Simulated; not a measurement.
# Quasiparticle gap of TiPbO3 (P4mm)

Wanted: the gap of TiPbO3 (P4mm) with a many-body correction, and the time that it takes.

Program: an electronic-structure code. Level of theory: LDA, then G0W0 on it, plane waves, PAW. Results are calculated unless marked as measured.

### 1. Set-up

It takes space group P4mm (No. 99, tetragonal). The conventional cell has a = 3.899 Å, b = 3.899 Å, c = 4.150 Å, α = 90.00°, β = 90.00°, γ = 90.00°. Nearest to Ti lie 5 O at 1.76 to 1.98 Å. Pb has 8 O at 2.52 to 2.80 Å nearest. O has 2 Ti at 1.76 to 2.39 Å and 4 Pb at 2.80 Å nearest. O has 2 Ti at 1.98 Å and 2 Pb at 2.52 Å nearest. Farther neighbours and most contacts between anions are not listed.

The cell and positions come from the Crystallography Open Database and are kept as given unless a step says otherwise. Spin-orbit coupling is left out unless a step names it. The default PAW set here is soft_2. Its files were made with PBE.

### 2. Bands along the symmetry lines

Levels along a band path and on the mesh show where this functional puts the band edges.

This step: DFT, LDA, plane waves, PAW.

Input file input.yaml:

```yaml
crystal:
  lattice:
    - [3.8992, 0.0, 0.0]
    - [0.0, 3.8992, 0.0]
    - [0.0, 0.0, 4.1499]
  atoms:
    - { symbol: Ti, position: [0.5, 0.5, 0.5382] }
    - { symbol: Pb, position: [0.0, 0.0, 0.0] }
    - { symbol: O, position: [0.5, 0.5, 0.113] }
    - { symbol: O, position: [0.5, 0.0, 0.615] }
    - { symbol: O, position: [0.0, 0.5, 0.615] }
kpoints:
  mp_grid: { grid: [6, 6, 6] }
  band_path:
    path:
      - [[0.0, 0.0, 0.0], [0.0, 0.5, 0.0], [0.5, 0.5, 0.0], [0.0, 0.0, 0.0], [0.0, 0.0, 0.5], [0.0, 0.5, 0.5], [0.5, 0.5, 0.5], [0.0, 0.0, 0.5]]
      - [[0.0, 0.5, 0.0], [0.0, 0.5, 0.5]]
      - [[0.5, 0.5, 0.0], [0.5, 0.5, 0.5]]
    npoints: 10
hamiltonian:
  xc: lda
scf:
  occupations: { method: fermi_dirac, width: 0.02 }
  n_extra_bands: 5
output:
  eigenvalues: true
  write_density: true
  write_potential: true
  elf: true
  volumetric_format: npy
```

On the command line:

```
dft run input.yaml --threads 3 --pin off --max-ram 92160MiB --backend cuda --events-out ev --progress --plain --runs-dir out --devices 1 --max-vram 13GiB  # rebuilt from the run's record
```

Numbers of over 12 decimals in the logs are rounded to 6 here.

Log:

```text
scf.n_extra_bands = 5 over 22 filled bands (N_el = 44.0): the run solves 27 bands
GPUs: using 1 of 1 available (devices: 1).
Engine: dft, x86_64-unknown-linux-gnu
Pseudopotentials: kind: paw
Pseudopotential: Ti, paw, valence charge 12, recommended cutoff 420 eV (normal), Ti.paw
Pseudopotential: Pb, paw, valence charge 14, recommended cutoff 420 eV (normal), Pb.paw
Pseudopotential: O, paw, valence charge 6, recommended cutoff 420 eV (normal), O.paw
Functional definition: SPW92
  exchange = slater_x
  correlation = pw_c
device memory: the entry about to start is reckoned to put 1.7 GiB on a device that reports 41.2 GiB free (of which the cap on the GPU budget leaves the run 13.0 GiB)
GPU FFT provider: cuFFT
GPU libraries: cuBLAS 13.8.2, cuFFT 12.4.0, cuSOLVER 12.3.4
Crystal: 5 atoms, lattice volume = 63.094 Å³
Basis set: ecut = 420 eV, 1261 PW (Γ)
Bands: 27, of which v1, the nominal top of the filled ones, is band 22 counted from 1 (21 counted from 0)
Symmetry: 8 space group operations
Space group: P4mm (ITA 99), of the structure as read, at distance tolerance 4.0e-5 Å
k-points: 40 of 216 (time reversal used)
Non-local potential: Ti, projectors of the file, l = 0: 3, l = 1: 2, l = 2: 3, l = 3: 1
Non-local potential: Pb, projectors of the file, l = 0: 2, l = 1: 2, l = 2: 2, l = 3: 2
Non-local potential: O, projectors of the file, l = 0: 2, l = 1: 2, l = 2: 1
PAW form: soft (Blöchl's): semilocal exchange-correlation on the pseudo side does not see the compensation charge
PAW frozen core: Ti, regenerated for the run's functional, and the local potential with it (the file was generated under x = pbe(κ = 0.804, μ = 0.219515), c = pbe(β = 0.066725))
PAW frozen core: Pb, regenerated for the run's functional, and the local potential with it (the file was generated under x = pbe(κ = 0.804, μ = 0.219515), c = pbe(β = 0.066725))
PAW frozen core: O, regenerated for the run's functional, and the local potential with it (the file was generated under x = pbe(κ = 0.804, μ = 0.219515), c = pbe(β = 0.066725))
PAW one-centre angular grid: Ti, 590 points (default); XC on 64 Gauss nodes
PAW one-centre angular grid: Pb, 590 points (default); XC on 64 Gauss nodes
PAW one-centre angular grid: O, 110 points (default); XC on 64 Gauss nodes
Initial density: superposition of atomic densities (neutral atoms: chi_scale 0, normalization atom), corrected by the library's trained network
Initial wavefunctions: pseudopotential atomic-orbital guess
GPU buffer pool allocated for 21870 grid points (all kernels)
GPU transforms: local potential and band sums: pruned to the plane-wave sphere, on 25×27×27
Functional: x = slater, c = lda
SCF iter   1: F=—  HF=-15722.845156 eV  |F-HF|=—  |Δ(HF+E_count)|=         —  Δρ=2.01e-2  dr2=2.41e-1  ethr=1.77e-3  ⟨swp⟩=6.8  Hψ=5300  notcnv=0
preconditioner: auto → Resta (q_TF=auto, 2.569 Å⁻¹)  ε∞=6.0  [insulator: Δε(μ)=1.530 eV  Ē_g=12.515 eV  σ=0.020 eV  W_gap=1.00  n_scr=18 (ndim 8)  ℏωp=28.0 eV  f_vac=0.000  D(μ)=0.00/eV (n_scr^D=0)  ε∞_Penn≈6.0]
SCF iter   2: F=—  HF=-15722.796411 eV  |F-HF|=—  |Δ(HF+E_count)|=   4.87e-2  Δρ=5.80e-3  dr2=2.34e-2  ethr=5.48e-4  ⟨swp⟩=2.3  Hψ=1764  notcnv=0  defer=40
SCF iter   3: F=—  HF=-15722.791428 eV  |F-HF|=—  |Δ(HF+E_count)|=   4.98e-3  Δρ=1.65e-3  dr2=1.37e-3  ethr=5.32e-5  ⟨swp⟩=2.0  Hψ=1556  notcnv=0  defer=40
SCF iter   4: F=—  HF=-15722.791152 eV  |F-HF|=—  |Δ(HF+E_count)|=   2.76e-4  Δρ=1.92e-4  dr2=1.30e-5  ethr=3.11e-6  ⟨swp⟩=2.0  Hψ=1334  notcnv=0  defer=40
SCF iter   5: F=—  HF=-15722.791068 eV  |F-HF|=—  |Δ(HF+E_count)|=   8.38e-5  Δρ=3.17e-5  dr2=8.13e-7  ethr=2.96e-8  ⟨swp⟩=2.0  Hψ=1480  notcnv=0  defer=40
SCF iter   6: F=-15722.791068 eV  HF=-15722.791068 eV  |F-HF|=2.39e-8  |Δ(HF+E_count)|=   3.55e-8  Δρ=9.36e-6  dr2=4.99e-8  ethr=2.27e-10  ⟨swp⟩=7.9  Hψ=3756  notcnv=0
SCF 1 converged in 6 iterations: F = -15722.791068 eV  dr2 = 4.99e-8
  greatest PAW one-centre occupation: 0.999 electrons in one spin orbital (limit 2), on the Ti atom at site 0 (counted from 0), in its partial waves of l = 0
device memory: the entry about to start is reckoned to put 2.2 GiB on a device that reports 41.1 GiB free (of which the cap on the GPU budget leaves the run 13.0 GiB)
NSCF: frozen V_eff on 93 k-points, pencils in batches of 32, up to order 120
SCF converged after 6 iterations
Free energy (F): -15722.791068 eV
Harris-Foulkes:  -15722.791068 eV  (|F-HF|=2.39e-8)
Internal energy: -15722.791068 eV  (E = F + TS)
E sigma→0 (E₀):  -15722.791068 eV
Fermi energy:    10.840136 eV
--- Per-component energies (eV) ---
  E_band       = -186.067749
  E_kinetic    = 1081.609573
  E_local      = -2690.624981  (includes V_loc(G=0)·N_el)
  E_nonlocal   = 510.912477
  E_hartree    = 1029.104844
  E_xc         = -535.561758
  E_vxc        = -537.591073  (∫ρ·V_xc dr)
  E_paw        = -11536.747558  (= ΣΔE_a)
  E_vpaw       = -608.593513  (= ΣTr[D̂ρ^β])
  E_aug_tail   = 0.007621  (compensation charges beyond the density's cutoff)
  E_ewald      = -3582.030289
  E_core_change = 0.539001  (= ΣΔE_core)
  E_smearing   = -0.000000  (= −TS)
  E_closure    = -0.000000  (closes the sum)
  Σ components = -15722.791068   (vs F -15722.791068, Δ=0.00e0)
--- Band table (eV; the first three rows and the last of 40) ---
  k-point 0: bands = [... 18 lower, 8.1504, 8.2202, 8.6374, 8.6374, 11.7026, 12.7880, 12.7880, 14.2440, ... 1 higher]
  k-point 1: bands = [... 18 lower, 8.1109, 8.1251, 8.6842, 8.6842, 11.7021, 12.9981, 12.9981, 14.2471, ... 1 higher]
  k-point 2: bands = [... 18 lower, 8.0343, 8.7532, 8.7532, 8.9023, 11.7011, 13.4265, 13.4265, 13.5618, ... 1 higher]
  k-point 39: bands = [... 18 lower, 5.9870, 9.2733, 9.2733, 9.4810, 13.4252, 13.4252, 13.7153, 16.5268, ... 1 higher]
```

The job ended after 4.1 s (1 × NVIDIA H100 80GB HBM3 (shared by 6 runs) with 3 threads of AMD EPYC 7R13 (Zen 3), shared host; peak memory 0.94 GiB).

Numbers from this step:

```
filled bands         : 22
gap                  : 1.700 eV
valence top at       : X
conduction bottom at : Z
least direct gap     : 2.106 eV
```

Over mesh and path the gap is 1.700 eV, from k = (0.000, 0.500, 0.000) to k = (0.000, 0.000, 0.500). The least direct gap found is 2.106 eV, at k = (0.000, 0.000, 0.500).

The electronic bands at the labelled points (eV, zero at the top of the highest nominally filled band):

| point | band 19 | band 20 | band 21 | band 22 | band 23 | band 24 | band 25 | band 26 |
| --- | --- | --- | --- | --- | --- | --- | --- | --- |
| Γ | -1.85 | -1.78 | -1.36 | -1.36 | 1.70 | 2.79 | 2.79 | 4.24 |
| halfway | -2.06 | -1.92 | -1.76 | -1.19 | 2.54 | 2.69 | 2.85 | 4.44 |
| X | -2.14 | -2.07 | -1.69 | 0.00 | 2.91 | 2.94 | 3.26 | 3.45 |
| halfway | -2.84 | -1.67 | -1.18 | -0.74 | 2.67 | 3.24 | 3.45 | 4.07 |
| M | -2.80 | -2.11 | -1.77 | -0.49 | 3.23 | 3.40 | 3.40 | 3.94 |
| halfway | -1.99 | -1.80 | -1.28 | -0.84 | 2.64 | 2.76 | 2.93 | 4.54 |
| Γ | -1.85 | -1.78 | -1.36 | -1.36 | 1.70 | 2.79 | 2.79 | 4.24 |
| halfway | -1.93 | -1.60 | -1.28 | -1.28 | 1.70 | 3.21 | 3.21 | 4.25 |
| Z | -2.00 | -1.22 | -1.22 | -0.41 | 1.70 | 2.66 | 3.65 | 3.65 |
| halfway | -2.54 | -1.78 | -1.33 | -0.60 | 2.48 | 3.47 | 3.67 | 3.93 |
| R | -2.85 | -2.03 | -1.15 | -0.79 | 3.07 | 3.68 | 3.76 | 4.65 |
| halfway | -2.61 | -1.29 | -1.17 | -0.76 | 3.29 | 3.29 | 3.53 | 5.59 |
| A | -4.01 | -0.73 | -0.73 | -0.52 | 3.42 | 3.42 | 3.71 | 6.53 |
| halfway | -1.77 | -1.31 | -1.30 | -1.08 | 2.69 | 3.36 | 3.40 | 4.83 |
| Z | -2.00 | -1.22 | -1.22 | -0.41 | 1.70 | 2.66 | 3.65 | 3.65 |
| jump to X | -2.14 | -2.07 | -1.69 | 0.00 | 2.91 | 2.94 | 3.26 | 3.45 |
| halfway | -2.34 | -2.07 | -1.47 | -0.47 | 3.18 | 3.29 | 3.61 | 3.82 |
| R | -2.85 | -2.03 | -1.15 | -0.79 | 3.07 | 3.68 | 3.76 | 4.65 |
| jump to M | -2.80 | -2.11 | -1.77 | -0.49 | 3.23 | 3.40 | 3.40 | 3.94 |
| halfway | -3.02 | -1.40 | -1.40 | -0.51 | 3.31 | 3.31 | 3.56 | 5.37 |
| A | -4.01 | -0.73 | -0.73 | -0.52 | 3.42 | 3.42 | 3.71 | 6.53 |

Electrostatic potential energy in the ac plane at fractional y = 0.500, with atoms of Ti and O within 0.2 Å of it. With pseudopotentials it is smooth inside the atoms' cores, unlike the true potential.

Values in eV, 14 rows by 14 columns, each cell a mean:
```
 14  14  15  15  14  12   6   3   8  13  14  15  15  14
 14  14  15  14  14  12  11  11  11  13  14  14  14  14
  5   9  13  13  11   8   5   4   5   9  11  13  12   7
-21 -14   5  10   6  -3 -10 -12  -9   0   8  10   0 -16
-37 -31 -10   6  -4 -19 -25 -26 -24 -14   0   5 -18 -34
-38 -32 -11   3 -10 -24 -29 -30 -28 -21  -5   3 -19 -35
-24 -16   2   4 -11 -25 -29 -31 -29 -21  -6   6  -4 -19
  2   7  11   7  -6 -21 -27 -28 -26 -17  -1   9  10   5
 15  14  13  11   5  -7 -14 -17 -13  -3   7  12  14  15
 15  15  14  13  10   5  -2  -6   0   7  11  13  15  15
 15  15  15  14  12  -3 -20 -26 -17   4  13  14  15  15
 14  15  15  14  10 -16 -33 -37 -30  -7  12  15  15  14
 14  14  15  15   9 -17 -33 -37 -31  -8  12  15  14  14
 14  14  15  15  13  -4 -22 -27 -19   3  14  15  14  14
```
Columns run along a (3.9 Å; values clipped at the 3rd and 97th percentile), rows up along c (4.1 Å). Atoms in or near the plane, at fractional coordinates: Ti at (0.50, 0.54), O at (0.50, 0.11), O at (0.00, 0.62).

ELF in the ac plane at fractional y = 0.500, with atoms of Ti and O within 0.2 Å of it. It is the smooth field of the valence electrons, not physical close to the nuclei.

Ten even steps from '_' (0.02) to '@' (0.81), each cell a mean:
```
..____..==%%@@@@@@**::____..
++==..__..--++++==::____::==
@@%%**--______..____..==##@@
@@@@@@++..::==**==....**@@@@
++%%@@++::**######==::##@@##
==%%@@++--##==::++**--**@@##
@@@@%%--==##--__==##::++@@@@
@@@@**::::****++**++..--%%@@
**++::__..::====--::__..--++
....__..--==++++++==::..__..
______--##@@@@@@@@@@**::____
____..++%%@@##++%%@@%%--____
____..==%%@@##++%%@@%%--____
______--##@@@@@@@@@@**::____
```
Columns run along a (3.9 Å), rows up along c (4.1 Å). Atoms in or near the plane, at fractional coordinates: Ti at (0.50, 0.54), O at (0.50, 0.11), O at (0.00, 0.62).

[end of part 1 of 2]

[Paths, hosts, dates, memory and timing lines, banners, echoed tables and standing remarks are left out of the program output.]

[Logs are printed without paths, hosts, clocks, repeated set-up lines and the standing remarks that a program may print on its own settings, such as how far it seeks lower states.]

[Runs of the session that timed out or met a known fault of the program may be left out.]

[Cells called generated may have been cut or substituted from an entry of the Crystallography Open Database or the Materials Project.]

[Hosts, paths, dates, database ids (printed as entryN), source tags and the programs' standing remarks are cut or masked in the printed files.]

[Where an RPA ε∞ is given, it is that of the G0W0 mesh and is not shown converged in it. Names of k-points follow the symmetry that the program found, which can be lower than the space group named. Band edges on a path are those of the sampled points; other points can move an edge, and change direct to indirect where valleys lie close.]

[Hybrid gaps are those of their k-mesh and are not shown converged in it.]
